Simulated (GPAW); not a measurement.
# Bootstrap long-range kernel in LiBr: rise of the dielectric function over the RPA at zero frequency and below the edge

## What is wanted

The random-phase approximation (RPA) leaves out the attraction between the excited electron and its hole. In an alkali halide such as rock-salt LiBr this attraction is strong, and it raises the dielectric function throughout the transparent range. Anyone using an RPA refractive index for optical design needs to know the size of that correction before paying for a two-particle calculation.

This memo estimates it for the kernel $f_{xc}=-\alpha/q^2$, with $\alpha$ fixed by the bootstrap condition. "Zero frequency" means the electronic response with the ions held still. The true static constant of this ionic crystal also contains lattice vibrations and is much larger.

## Model

Let $\bar\chi$ be the density response without the long-range Coulomb term. It is a matrix in the reciprocal-lattice vectors $\mathbf G$, and

$$\bar\chi=\chi_0+\chi_0(\bar v+f_{xc})\bar\chi,\qquad \varepsilon=1-v_0\bar\chi_{00},\qquad v_0=\frac{4\pi}{q^2},$$

in units with $e^2=1$ and for $q\to0$. Here $\bar v$ is the Coulomb interaction with its $\mathbf G=0$ element removed; its other elements produce the local fields. Setting $f_{xc}=0$ gives $\bar\chi_{RPA}=\chi_0+\chi_0\bar v\bar\chi_{RPA}$, so that

$$\bar\chi=\bar\chi_{RPA}+\bar\chi_{RPA}f_{xc}\bar\chi .$$

The first approximation is to let the kernel act on the head $\mathbf G=\mathbf G'=0$ alone. The matrix sums then have a single term:

$$\bar\chi_{00}=\bar\chi_{RPA,00}+\bar\chi_{RPA,00}f_{xc}\bar\chi_{00}
\quad\Rightarrow\quad
\frac1{\bar\chi_{00}}=\frac1{\bar\chi_{RPA,00}}-f_{xc}.$$

Inserting $\bar\chi_{00}=-(\varepsilon-1)/v_0$, its RPA counterpart and $f_{xc}=-\alpha/q^2$, and dividing by $-v_0$, gives

$$\frac1{\varepsilon-1}=\frac1{\varepsilon_{RPA}-1}-\frac{\alpha}{4\pi},
\qquad
\varepsilon-1=\frac{\varepsilon_{RPA}-1}{1-\frac{\alpha}{4\pi}(\varepsilon_{RPA}-1)}.$$

The bootstrap condition is $f_{xc}=\varepsilon^{-1}(0)/\chi_0(0)$: the attraction is screened by the constant being sought. With $\chi_0(0)=-x_0/v_0$ and $x_0=\varepsilon_{IP}(0)-1$, where IP denotes independent particles,

$$\frac{\alpha}{4\pi}=\frac1{\varepsilon(0)\,x_0}.$$

The second approximation is to use this static $\alpha$ at finite photon energy as well.

At zero frequency, with $x=\varepsilon_{RPA}(0)-1$, the two relations combine to $1/(\varepsilon-1)=1/x-1/(\varepsilon x_0)$. Multiplying by $xx_0\varepsilon(\varepsilon-1)$ gives

$$x_0\varepsilon^2-(x+x_0+xx_0)\varepsilon+x=0 .$$

At $\varepsilon=1$ the left side equals $-xx_0<0$, so exactly one root lies above 1, and it is the larger one. The roots have sum $1+x+x/x_0$ and product $x/x_0$. Eliminating the smaller root gives the rise directly:

$$\delta\varepsilon=\varepsilon(0)-\varepsilon_{RPA}(0)=\frac{x}{x_0}\left(1-\frac1{\varepsilon(0)}\right).$$

The static rise therefore cannot exceed $x/x_0$, which is below one whenever local fields reduce the response. If local fields are neglected in the kernel, $x_0=x$ and the quadratic becomes $(\varepsilon-1)^2=x\varepsilon$.

## Working

The inputs are computed in the local-density approximation (LDA) with a chosen rigid shift of the conduction bands. The starting structure came from the Crystallography Open Database.

| quantity | symbol | value | unit | origin |
| --- | --- | --- | --- | --- |
| origin of the cell | $\text{cell}$ | measured (diffraction) | – | structure |
| k-point mesh of the calculation | $\mathbf{k}$ | 16×16×16 | – | setting of the run |
| cutoff for local fields | $E_{LF}$ | 60 | eV | setting of the run |
| Lorentzian broadening of the spectrum | $\eta$ | 0.1 | eV | setting of the run |
| least direct gap on the mesh, scissors shift included | $E_g^{dir}$ | 5.648 | eV | computed [1] |
| scissors shift in both calculations | $\Delta$ | 1 | eV | chosen condition |
| static RPA dielectric constant with local fields | $\varepsilon_{RPA}(0)$ | 3.028 | – | computed [2] |
| photon energy below the edge | $E_b$ | 3.951 | eV | chosen condition |
| RPA ε₁ there | $\varepsilon_{RPA}(E_b)$ | 3.514 | – | computed [2] |
| static constant without local fields (independent particles) | $\varepsilon_{IP}(0)$ | 3.543 | – | computed [2] |

[1] Computed: GPAW 26.7.0, DFT, LDA, plane-wave PAW (GPAW data sets), scalar-relativistic, bands on a dense mesh at fixed density.

[2] Computed: GPAW 26.7.0, DFT, LDA, plane-wave PAW (GPAW data sets), scalar-relativistic, linear-response TDDFT, optical limit.

The two static susceptibilities are

$$x=3.028-1=2.028,\qquad x_0=3.543-1=2.543 .$$

Local fields thus lower the static constant by $3.543-3.028=0.515$.

**Simpler closure, $x_0=x$:**

$$\varepsilon^{(1)}(0)=1+\frac x2+\sqrt{\frac{x^2}{4}+x}
=1+\frac{2.028}{2}+\sqrt{3.056}=3.762 .$$

**Closure with $x_0$ kept:**

$$b=x+x_0+xx_0=2.028+2.543+2.028\times2.543=9.728,$$

$$b^2-4xx_0=9.728^2-4\times2.028\times2.543=74.01,\qquad \sqrt{74.01}=8.603,$$

$$\varepsilon(0)=\frac{9.728+8.603}{2\times2.543}=3.604 .$$

The static rise is

$$\delta\varepsilon=3.604-3.028=0.576,$$

below its ceiling $x/x_0=2.028/2.543=0.797$, as it must be.

**Kernel strength** (dimensionless):

$$\alpha=\frac{4\pi}{\varepsilon(0)x_0}=\frac{4\pi}{3.604\times2.543}=1.37 .$$

**Below the edge, at $E_b=3.951$ eV:**

$$\frac{\alpha}{4\pi}\left[\varepsilon_{RPA}(E_b)-1\right]=\frac{1.37\times(3.514-1)}{4\pi}=0.2741,$$

$$\varepsilon(E_b)=1+\frac{3.514-1}{1-0.2741}=1+\frac{2.514}{0.7259}=4.463 .$$

The rise here is $4.463-3.514=0.949$. Absorption is negligible so far below the edge, so the refractive index is $n(E_b)=\sqrt{4.463}=2.113$.

**Condition for a bound exciton.** A pole appears where the denominator vanishes, which requires

$$\varepsilon_c=1+\frac{4\pi}{\alpha}=1+\frac{4\pi}{1.37}=10.2 .$$

The RPA value at $E_b$ is far short of this. At a three-dimensional band edge $\varepsilon_{RPA}$ stays finite, so a small $\alpha$ need not bind anything. The values used here do not decide whether the threshold is reached nearer the edge. Even if it were, one static $\alpha$ could not give the series of bound states.

| step | symbol | value | unit |
| --- | --- | --- | --- |
| static RPA susceptibility | $x$ | 2.028 | – |
| independent-particle susceptibility | $x_0$ | 2.543 | – |
| static constant, bootstrap with ε₀ ≈ ε_RPA | $\varepsilon^{(1)}(0)$ | 3.762 | – |
| linear coefficient of the quadratic | $b$ | 9.728 | – |
| static constant, bootstrap with ε₀ kept | $\varepsilon(0)$ | 3.604 | – |
| strength of the kernel | $\alpha$ | 1.37 | – |
| rise over the RPA | $\delta\varepsilon$ | 0.576 | – |
| ε₁ at the chosen energy with the kernel | $\varepsilon(E_b)$ | 4.463 | – |
| refractive index there | $n(E_b)$ | 2.113 | – |
| RPA ε₁ needed for a bound exciton | $\varepsilon_c$ | 10.2 | – |

## Answer and its doubt

| quantity | model | reference value | unit | model less reference |
| --- | --- | --- | --- | --- |
| static constant, against the full matrix solution with the kernel on all reciprocal-lattice vectors | 3.604 | 3.650 (a) | – | −0.046 (−1.3 %) |
| static constant with ε₀ ≈ ε_RPA, same reference | 3.762 | 3.650 (a) | – | +0.11 (+3.1 %) |
| rise over the RPA | 0.576 | 0.622 (a) | – | −0.046 (−7.4 %) |
| ε₁ below the edge | 4.463 | 4.529 (a) | – | −0.066 (−1.5 %) |

(a) Full calculation, as in [2].

In the closed form, the bootstrap kernel raises the dielectric function over the RPA by 0.576 at zero frequency and by 0.949 at 3.951 eV. The full matrix solution gives 0.622 and $4.529-3.514=1.015$. The rises are the fair test, because the total constants already contain the RPA input. The reference is itself a calculation with the same kind of kernel, so it tests the head-only algebra and not the kernel's truth for LiBr.

The closed form is low because the full solution also carries the kernel at finite $\mathbf G$. If the kernel has the form $-\alpha/|\mathbf q+\mathbf G|^2$ there, it weakens the Coulomb interaction behind the local fields by the fraction $\alpha/4\pi$, about a tenth. Giving back a tenth of the local-field lowering of 0.515 raises the RPA part of the constant by roughly 0.05, and the kernel amplifies that change somewhat. This rough argument gives the sign and the order of size of the static miss, not its exact value.

The simpler closure errs the other way. It puts the smaller RPA susceptibility in the kernel's denominator and so makes the attraction too strong.

To do better for the real crystal, the band shift should come from a quasiparticle calculation, and the electron-hole attraction from a Bethe–Salpeter calculation. A measured refractive index, taken on a dry crystal because LiBr is hygroscopic, would test the total.

## The limiting input

For the absolute dielectric constant, the limit is $\varepsilon_{RPA}(0)$, through the band gap. LDA gaps of alkali halides are usually too small by several eV, more than the 1 eV added here, so the RPA input is probably higher than it would be with the right gap. With dipole matrix elements held fixed, each transition contributes to $x_0$ in inverse proportion to its energy. If the mean transition energy is assumed to be roughly 10 to 15 eV, a further shift of 2 eV lowers the susceptibility by some 10 to 20 %. If $x/x_0$ stays fixed, $\varepsilon(0)$ follows the change in $x$ nearly one for one, which means a fall of a few tenths.

The static rise is much less sensitive: a common scaling of $x$ and $x_0$ enters only through $1-1/\varepsilon(0)$. Below the edge, an error in the RPA value at $E_b$ alone matters more. At fixed $\alpha$, writing $y=\varepsilon_{RPA}(E_b)-1$ and $a=\alpha/4\pi$, the rise at $E_b$ equals $ay^2/(1-ay)$. Its logarithmic derivative with respect to $y$ is $2+ay/(1-ay)$, about 2.4 here, so an error of 10 % in $y$ changes that rise by about a quarter. An error in the gap also changes $\alpha$, which grows when the susceptibilities shrink, and this offsets much of the effect.

Measured cost of this study's runs, whether or not they are used above (GPAW, LDA, LiBr, 2 atoms, cutoff 450 eV), all on 1 thread of Intel Xeon Platinum 8581C at 2.10GHz (Emerald Rapids), shared host:

| run | k-mesh | local-field cutoff | runs | wall time |
| --- | --- | --- | --- | --- |
| SCF | 7×7×7 | – | 1 | 2.8 s |
| states at fixed density | 16×16×16 | – | 1 | 33 s |
| dielectric function | 16×16×16 | 60 eV | 2 | 7.8 to 7.9 s each |

Each time is that of one step. Some steps read the files of earlier runs, which need not all be listed here.
